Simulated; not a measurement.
## Tc of Ti (P6_3/mmc) from its phonons

What Tc do the phonons of Ti (P6_3/mmc) give, and how does it depend on μ*? The cell shown first is a relaxed one, from steps not shown here.

Method: DFT PBE, scalar-relativistic, plane waves, PAW.

**1. The cell after earlier relaxation steps**

Symmetry: P6_3/mmc, No. 194, hexagonal system. The conventional cell has a = 2.938 Å, b = 2.938 Å, c = 4.653 Å, α = 90.00°, β = 90.00°, γ = 120.00°. Nearest to Ti lie 12 Ti at 2.88 to 2.94 Å.

**2. Electron–phonon run: q 3×3×2, k 9×9×6, scattering 12×12×8**

The run that gives the couplings also evaluates McMillan's and Allen and Dynes's formulas and, where asked, the Eliashberg equations, over a range of μ*.

Input file input.yaml:

```yaml
crystal:
  lattice:
    - [2.9378679815, 0.0, 0.0]
    - [-1.4689339908, 2.544268305, 0.0]
    - [0.0, 0.0, 4.6526365682]
  atoms:
    - { symbol: Ti, position: [0.3333333333, 0.6666666667, 0.25] }
    - { symbol: Ti, position: [0.6666666667, 0.3333333333, 0.75] }
kpoints:
  mp_grid: { grid: [9, 9, 6] }
hamiltonian:
  xc: pbe
scf:
  occupations: { method: methfessel_paxton, width: 0.2 }
output:
  eigenvalues: true
phonons:
  method: dfpt
  qmesh: [3, 3, 2]
  temperatures: { t_max: 1000, t_step: 50 }
  qpath:
    path:
      - [[0.0, 0.0, 0.0], [0.5, 0.0, 0.0], [0.33333333, 0.33333333, 0.0], [0.0, 0.0, 0.0], [0.0, 0.0, 0.5], [0.5, 0.0, 0.5], [0.33333333, 0.33333333, 0.5], [0.0, 0.0, 0.5]]
      - [[0.5, 0.0, 0.5], [0.5, 0.0, 0.0]]
      - [[0.33333333, 0.33333333, 0.5], [0.33333333, 0.33333333, 0.0]]
    npoints: 10
  electrical_resistivity:
    mesh: [12, 12, 8]
    temperatures: [20.0, 50.0, 80.0, 100.0, 150.0, 200.0, 273.0, 300.0, 400.0, 500.0, 600.0, 800.0]
  superconductivity: { mesh: [12, 12, 8] }
```

On the command line:

```console
> dft run input.yaml --threads 4 --pin off --max-ram 10240MiB --backend cpu --events-out ev --progress --plain --runs-dir out
```

Numbers of over 12 decimals in the logs are rounded to 6 here.

What it wrote:

```text
Engine: dft, x86_64-unknown-linux-gnu
Pseudopotentials: kind: paw
Pseudopotential: Ti, paw, valence charge 12, recommended cutoff 420 eV (normal), Ti.paw
Functional definition: PBE
  parameter kappa = 0.804
  parameter beta = 0.066725
  exchange = pbe_x(kappa = kappa, mu = beta*pi^2/3)
  correlation = pbe_c(beta = beta)
Crystal: 2 atoms, lattice volume = 34.777 Å³
Basis set: ecut = 420 eV, 687 PW (Γ), exchange–correlation on 40×40×64 points (8 copies of the dense FFT grid, shifted against one another)
Bands: 16, of which v1, the nominal top of the filled ones, is band 12 counted from 1 (11 counted from 0)
Symmetry: 24 space group operations
k-points: 48 of 486
Non-local potential: Ti, projectors of the file, l = 0: 3, l = 1: 2, l = 2: 3, l = 3: 1
PAW form: soft (Blöchl's): semilocal exchange-correlation on the pseudo side does not see the compensation charge
PAW one-centre angular grid: Ti, 590 points (default); XC on 64 Gauss nodes
Initial density: superposition of atomic densities (neutral atoms: chi_scale 0, normalization atom), corrected by the library's trained network
Initial wavefunctions: pseudopotential atomic-orbital guess
Functional: x = pbe(κ = 0.804, μ = 0.219515), c = pbe(β = 0.066725)
SCF iter   1: F=—  HF=-4999.336613 eV  |F-HF|=—  |Δ(HF+E_count)|=         —  Δρ=5.42e-3  dr2=4.89e-3  ethr=1.77e-3  ⟨swp⟩=4.4  Hψ=6690  notcnv=0
automatic band count: the SCF goes on with 20 bands, as 16 were too few: they end inside the smearing window of the response
preconditioner: auto → none  [metal: Δε(μ)=0.021 eV  Ē_g=4.127 eV  σ=0.200 eV  W_gap=0.09  n_scr=8 (ndim 8)  ℏωp=17.8 eV  f_vac=0.000  D(μ)=1.57/eV (n_scr^D=22)  sad-step TF]
SCF iter   2: F=—  HF=-4999.335300 eV  |F-HF|=—  |Δ(HF+E_count)|=   1.31e-3  S|Δr|=    0.00e0  Δρ=2.76e-3  dr2=1.46e-3  ethr=2.04e-5  ⟨swp⟩=1.0  Hψ=1344  notcnv=0
SCF iter   3: F=—  HF=-4999.335325 eV  |F-HF|=—  |Δ(HF+E_count)|=   2.52e-5  S|Δr|=    0.00e0  Δρ=3.13e-4  dr2=1.35e-5  ethr=6.09e-6  ⟨swp⟩=2.4  Hψ=1227  notcnv=0
SCF iter   4: F=—  HF=-4999.335330 eV  |F-HF|=—  |Δ(HF+E_count)|=   4.98e-6  S|Δr|=    0.00e0  Δρ=6.81e-5  dr2=1.14e-6  ethr=5.61e-8  ⟨swp⟩=2.4  Hψ=1487  notcnv=0
SCF iter   5: F=—  HF=-4999.335327 eV  |F-HF|=—  |Δ(HF+E_count)|=   3.36e-6  S|Δr|=    0.00e0  Δρ=7.58e-6  dr2=7.33e-9  ethr=4.74e-9  ⟨swp⟩=3.0  Hψ=1629  notcnv=0
SCF iter   6: F=—  HF=-4999.335327 eV  |F-HF|=—  |Δ(HF+E_count)|=   5.96e-9  S|Δr|=    0.00e0  Δρ=4.93e-7  dr2=4.62e-11  ethr=3.05e-11  ⟨swp⟩=2.0  Hψ=1080  notcnv=0
SCF iter   7: F=-4999.335327 eV  HF=-4999.335327 eV  |F-HF|=0.00e0  |Δ(HF+E_count)|=  1.82e-12  S|Δr|=    0.00e0  Δρ=4.84e-8  dr2=2.27e-13  ethr=1.00e-12  ⟨swp⟩=6.2  Hψ=3556  notcnv=0
SCF 1 converged in 7 iterations: F = -4999.335327 eV  dr2 = 2.27e-13
  greatest PAW one-centre occupation: 0.999 electrons in one spin orbital (limit 2), on the Ti atom at site 1 (counted from 0), in its partial waves of l = 0
NSCF: frozen V_eff on 48 k-points
NSCF: frozen V_eff on 100 k-points
DFPT response loops at q = (0, 0, 0) (fractional): preconditioner auto → Kerker (q_TF=auto, 2.565 Å⁻¹) (partly filled bands, converged f_vac=0.000); β = 1.00, the filter's whole step (`scf.mixing.beta` (0.50) is not read by the response loops under this deck's `scf.mixing.preconditioner`; to damp them name `kerker` or `kerker_dos`, under which they read `scf.mixing.beta`, and type it under 1.00, their step now; both keys bind the ground state too); Broyden in place of MSR1
NSCF: frozen V_eff on 200 k-points
DFPT response loops at q = (0, 0, -0.5) (fractional): mixed as the last ones told, above
NSCF: frozen V_eff on 360 k-points
DFPT response loops at q = (0, 0.333333, 0) (fractional): mixed as the last ones told, above
NSCF: frozen V_eff on 360 k-points
DFPT response loops at q = (0, 0.333333, -0.5) (fractional): mixed as the last ones told, above
NSCF: frozen V_eff on 360 k-points
DFPT response loops at q = (0.333333, 0.333333, 0) (fractional): mixed as the last ones told, above
NSCF: frozen V_eff on 360 k-points
DFPT response loops at q = (0.333333, 0.333333, -0.5) (fractional): mixed as the last ones told, above
Bands: 20, of which v1, the nominal top of the filled ones, is band 12 counted from 1 (11 counted from 0)
SCF iter   1: F=—  HF=-4999.336613 eV  |F-HF|=—  |Δ(HF+E_count)|=         —  Δρ=5.42e-3  dr2=4.89e-3  ethr=1.77e-3  ⟨swp⟩=4.4  Hψ=3903  notcnv=0
SCF iter   2: F=—  HF=-4999.335300 eV  |F-HF|=—  |Δ(HF+E_count)|=   1.31e-3  S|Δr|=    0.00e0  Δρ=2.76e-3  dr2=1.46e-3  ethr=2.04e-5  ⟨swp⟩=1.0  Hψ=1344  notcnv=0
SCF iter   3: F=—  HF=-4999.335325 eV  |F-HF|=—  |Δ(HF+E_count)|=   2.52e-5  S|Δr|=    0.00e0  Δρ=3.13e-4  dr2=1.35e-5  ethr=6.09e-6  ⟨swp⟩=2.4  Hψ=1227  notcnv=0
SCF iter   4: F=—  HF=-4999.335330 eV  |F-HF|=—  |Δ(HF+E_count)|=   4.98e-6  S|Δr|=    0.00e0  Δρ=6.81e-5  dr2=1.14e-6  ethr=5.61e-8  ⟨swp⟩=2.4  Hψ=1487  notcnv=0
SCF iter   5: F=—  HF=-4999.335327 eV  |F-HF|=—  |Δ(HF+E_count)|=   3.36e-6  S|Δr|=    0.00e0  Δρ=7.58e-6  dr2=7.33e-9  ethr=4.74e-9  ⟨swp⟩=3.0  Hψ=1629  notcnv=0
SCF iter   6: F=—  HF=-4999.335327 eV  |F-HF|=—  |Δ(HF+E_count)|=   5.96e-9  S|Δr|=    0.00e0  Δρ=4.93e-7  dr2=4.62e-11  ethr=3.05e-11  ⟨swp⟩=2.0  Hψ=1080  notcnv=0
SCF iter   7: F=-4999.335327 eV  HF=-4999.335327 eV  |F-HF|=0.00e0  |Δ(HF+E_count)|=  1.82e-12  S|Δr|=    0.00e0  Δρ=4.80e-8  dr2=2.26e-13  ethr=1.00e-12  ⟨swp⟩=2.0  Hψ=1729  notcnv=0
SCF 2 converged in 7 iterations: F = -4999.335327 eV  dr2 = 2.26e-13
NSCF: frozen V_eff on 48 k-points
NSCF: frozen V_eff on 48 k-points
[...]
SCF converged after 7 iterations
Stability not checked: this state was not tested for a lower state beside it, because cold or Methfessel-Paxton smearing, or corrected tetrahedra, fill the levels in a way that the test cannot read (fill_not_monotonic; see scf.lower_state_search)
Free energy (F): -4999.335327 eV
Harris-Foulkes:  -4999.335327 eV  (|F-HF|=0.00e0)
Internal energy: -4999.344099 eV  (E = F + TS)
E sigma→0 (E₀):  -4999.337520 eV
Entropy (-TS):   0.008772 eV (4.386 meV/atom)
Fermi energy:    13.356351 eV
Step filling:    the computed levels leave a gap of 0.0739 eV = 0.4 smearing widths at the electron count; against every level under it full and every level over it empty, smearing changes F+E_penalty+E_count by +2.615 meV and its σ→0 estimate by +0.422 meV
--- Per-component energies (eV) ---
  E_band       = -315.451861
  E_kinetic    = 544.632487
  E_local      = -1626.800587  (includes V_loc(G=0)·N_el)
  E_nonlocal   = 16.033937
  E_hartree    = 668.093869
  E_xc         = -194.927404
  E_vxc        = -243.862725  (∫ρ·V_xc dr)
  E_paw        = -2095.089101  (= ΣΔE_a)
[...]
800.00      1.3980e2              no      1.3802e2      1.3802e2      1.4337e2        1.6204e2          1.2722e2
  mean free path at 20 K (of a tensor a third of its trace): 6276 nm by what each carries, 2417 by the Fermi surface alone
  Hall coefficient in a weak field at 20 K (a third of the trace): (none: it, or that of a finer mesh, parts from a neighbouring mesh's by over half of the finer one's) (as a tensor it moves by 55.7 % between the two finest meshes); by each state's relaxation time: 1.041e-9 m³/C; by a constant relaxation time: -2.505e-11 m³/C
  mean free path at 50 K (of a tensor a third of its trace): 84.1 nm by what each carries, 55.6 by the Fermi surface alone
  Hall coefficient in a weak field at 50 K (a third of the trace): 2.531e-10 m³/C (as a tensor it moves by 39.8 % between the two finest meshes); by each state's relaxation time: 1.595e-10 m³/C; by a constant relaxation time: -2.475e-11 m³/C
  mean free path at 80 K (of a tensor a third of its trace): 20.8 nm by what each carries, 16.6 by the Fermi surface alone
  mean free path at 100 K (of a tensor a third of its trace): 12.8 nm by what each carries, 10.7 by the Fermi surface alone
  Hall coefficient in a weak field at 100 K (a third of the trace): (none: it, or that of a finer mesh, parts from a neighbouring mesh's by over half of the finer one's) (as a tensor it moves by 55.1 % between the two finest meshes); by each state's relaxation time: 2.902e-11 m³/C; by a constant relaxation time: -2.450e-11 m³/C
  mean free path at 150 K (of a tensor a third of its trace): 6.40 nm by what each carries, 5.60 by the Fermi surface alone
  Hall coefficient in a weak field at 150 K (a third of the trace): 1.873e-11 m³/C (as a tensor it moves by 44.8 % between the two finest meshes); by each state's relaxation time: 1.204e-11 m³/C; by a constant relaxation time: -2.457e-11 m³/C
  mean free path at 200 K (of a tensor a third of its trace): 4.33 nm by what each carries, 3.84 by the Fermi surface alone
  Hall coefficient in a weak field at 200 K (a third of the trace): 1.033e-11 m³/C (as a tensor it moves by 41.2 % between the two finest meshes); by each state's relaxation time: 6.334e-12 m³/C; by a constant relaxation time: -2.474e-11 m³/C
  mean free path at 273 K (of a tensor a third of its trace): 2.99 nm by what each carries, 2.65 by the Fermi surface alone
  Hall coefficient in a weak field at 273 K (a third of the trace): 3.948e-12 m³/C (as a tensor it moves by 39.1 % between the two finest meshes); by each state's relaxation time: 9.281e-13 m³/C; by a constant relaxation time: -2.516e-11 m³/C
  mean free path at 300 K (of a tensor a third of its trace): 2.69 nm by what each carries, 2.39 by the Fermi surface alone
  Hall coefficient in a weak field at 300 K (a third of the trace): 1.951e-12 m³/C (as a tensor it moves by 38.6 % between the two finest meshes); by each state's relaxation time: -9.317e-13 m³/C; by a constant relaxation time: -2.538e-11 m³/C
  mean free path at 400 K (of a tensor a third of its trace): 1.97 nm by what each carries, 1.74 by the Fermi surface alone
  Hall coefficient in a weak field at 400 K (a third of the trace): -5.021e-12 m³/C (as a tensor it moves by 37.2 % between the two finest meshes); by each state's relaxation time: -7.688e-12 m³/C; by a constant relaxation time: -2.647e-11 m³/C
  mean free path at 500 K (of a tensor a third of its trace): 1.56 nm by what each carries, 1.37 by the Fermi surface alone
  Hall coefficient in a weak field at 500 K (a third of the trace): -1.164e-11 m³/C (as a tensor it moves by 35.8 % between the two finest meshes); by each state's relaxation time: -1.424e-11 m³/C; by a constant relaxation time: -2.784e-11 m³/C
  mean free path at 600 K (of a tensor a third of its trace): 1.29 nm by what each carries, 1.12 by the Fermi surface alone
  Hall coefficient in a weak field at 600 K (a third of the trace): -1.780e-11 m³/C (as a tensor it moves by 34.0 % between the two finest meshes); by each state's relaxation time: -2.038e-11 m³/C; by a constant relaxation time: -2.916e-11 m³/C
  mean free path at 800 K (of a tensor a third of its trace): 0.965 nm by what each carries, 0.829 by the Fermi surface alone
  Hall coefficient in a weak field at 800 K (a third of the trace): -2.721e-11 m³/C (as a tensor it moves by 30.4 % between the two finest meshes); by each state's relaxation time: -2.967e-11 m³/C; by a constant relaxation time: -3.028e-11 m³/C
  the resistivity times a path that all electrons share, by the Fermi surface of the deck's mesh alone (a third of the trace): 1.157e-15 Ω·m²
  not converged in the mesh (λ; λ_tr; the resistivity at 20 K by 181.28 %; the resistivity at 50 K by 39.10 %; the resistivity at 80 K by 27.14 %; the resistivity at 100 K by 26.22 %; the resistivity at 150 K by 25.10 %; the resistivity at 200 K by 24.24 %; the resistivity at 273 K by 23.24 %; the resistivity at 300 K by 22.93 %; the resistivity at 400 K by 21.75 %; the resistivity at 500 K by 20.52 %; the resistivit [...]
  vibrations of 18 cells: unjudged by the run; compare a larger repeat
  the changes of the potential over all sites missed a rigid shift's by 0.00 % (the site terms' by 0.05 %)
  at the force constants' own smearing the fine mesh and the k-points of their solves give squared frequencies that differ by 55.5 % of the larger at the most, at (0.3333, 0.3333, -0.5)
--- Superconductivity: potentials and phonons of a 3×3×2 supercell ---
           mesh         λ    ħω_log (meV)  μ* declared at (meV)
        12×12×8    0.5710          15.882               19.413
          6×6×4    0.6687          13.493               18.268
  λ by the species' shares of the modes' patterns: Ti 0.5710
  with the Fermi level up to 35.1 meV (the hardest mode) off, states and modes as they are: density of states 0.8422 to 1.0587 /eV of one spin and cell, λ 0.5201 to 0.6745
  transition temperature on the deck's mesh (K), isotropic and anisotropic, restricted to the Fermi surface (FSR) and over the full bandwidth (FBW), and the last with the density of states resolved in a narrower window:
        μ*   McMillan   Allen–Dynes      iso. FSR      iso. FBW    aniso. FSR    aniso. FBW  narrow window
      0.08      4.496         4.634         4.253         4.262         4.563         4.605          4.601
      0.10      3.610         3.711         3.310         3.315         3.640         3.669          3.664
      0.12      2.815         2.887         2.502         2.508         2.846         2.871          2.863
      0.13      2.454         2.514         2.148         2.156         2.498         2.521          2.513
      0.14      2.119         2.169         1.828         1.838         2.181         2.204          2.194
      0.16      1.528         1.561         1.281         1.296         1.637         1.660          1.648
      0.20      0.665         0.677         0.537         0.558         0.874         0.898          0.883
  isotope coefficients −∂ln Tc/∂ln M under μ* = 0.13, the force constants as they are, of the isotropic transitions restricted to the Fermi surface and over the full bandwidth: Ti 0.367 and 0.369
  gaps at the Fermi level over the full bandwidth under μ* = 0.1, 0.917 K: 0.304 to 0.739 meV
  gaps at the Fermi level over the full bandwidth under μ* = 0.13, 0.630 K: 0.180 to 0.527 meV
  gaps at the Fermi level over the full bandwidth under μ* = 0.16, 0.415 K: 0.097 to 0.361 meV
  not converged in the mesh (λ, the transition temperature): between neighbouring meshes, the two finest first, λ moves by 17.10 % and the anisotropic transition temperature over the full bandwidth at μ* = 0.13 by 62.39 %; converged means that the two finest part by at most 2.00 % and 5.00 %
  vibrations of 18 cells: unjudged by the run; compare a larger repeat
  the changes of the potential over all sites missed a rigid shift's by 0.00 % (the site terms' by 0.05 %)
  at the force constants' own smearing the fine mesh and the k-points of their solves give squared frequencies that differ by 55.5 % of the larger at the most, at (0.3333, 0.3333, -0.5)
```

Run time: 3.4 min. Hardware: 4 threads of Intel Xeon Platinum 8375C at 2.90GHz (Ice Lake), shared host; peak memory 2.1 GiB; 12 min of CPU time.

In the SCF lines HF is the Harris–Foulkes energy and dr2 the Hartree energy of the density residual, in eV; the loop may stop once dr2 is under the threshold and the program's other checks hold. Hψ counts applications of the Hamiltonian.

This step gave:

```yaml
volume_per_atom: 17.39 Å³
metallic_on_mesh: yes
gap_on_the_k_mesh: 0 eV
zero_point_energy: 0.06888 eV/cell
share_of_imaginary_modes_in_the_plain_interpolation_between_solved_wavevectors: 0
highest_frequency_solved_or_plainly_interpolated: 286.8 cm⁻¹
debye_temperature_second_moment: 360 K
resistivity_at_300_k: 48.67 μΩ cm, mean of the axes
coupling_constant_lambda: 0.571
density_of_states_at_the_fermi_level: 0.9069 states/eV a spin and cell
log_mean_phonon_energy_omega_log: 15.88 meV
transport_coupling_constant_lambda_tr: 0.6144, 0.6144, 0.6634 (xx, yy, zz)
drude_plasma_energy: 3.893, 3.893, 3.786 eV (xx, yy, zz)
resistivity_times_mean_free_path: 12.15, 12.15, 10.41 × 10⁻¹⁶ Ω m² (xx, yy, zz)
second_moment_phonon_energy_omega: 19.41 meV
coupling_lambda_by_branch: 0.193, 0.135, 0.0599, 0.0675, 0.0571, 0.0591 (branches by rank of frequency)
```

Transition temperatures:

```csv
μ*,McMillan Tc (K),Allen–Dynes Tc (K),isotropic Fermi-surface Tc (K),isotropic full bandwidth Tc (K),anisotropic Fermi-surface Tc (K),anisotropic full bandwidth Tc (K),anisotropic narrow window Tc (K)
0.08,4.5,4.63,4.25,4.26,4.56,4.6,4.6
0.1,3.61,3.71,3.31,3.32,3.64,3.67,3.66
0.12,2.82,2.89,2.5,2.51,2.85,2.87,2.86
0.13,2.45,2.51,2.15,2.16,2.5,2.52,2.51
0.14,2.12,2.17,1.83,1.84,2.18,2.2,2.19
0.16,1.53,1.56,1.28,1.3,1.64,1.66,1.65
0.2,0.665,0.677,0.537,0.558,0.874,0.898,0.883
```

(Continued in part 2 of 2.)

[Logs are printed without paths, hosts, clocks, repeated set-up lines and the standing remarks that a program may print on its own settings, such as how far it seeks lower states.]

[Hosts, paths, dates, database ids (printed as entryN), source tags and the programs' standing remarks are cut or masked in the printed files.]
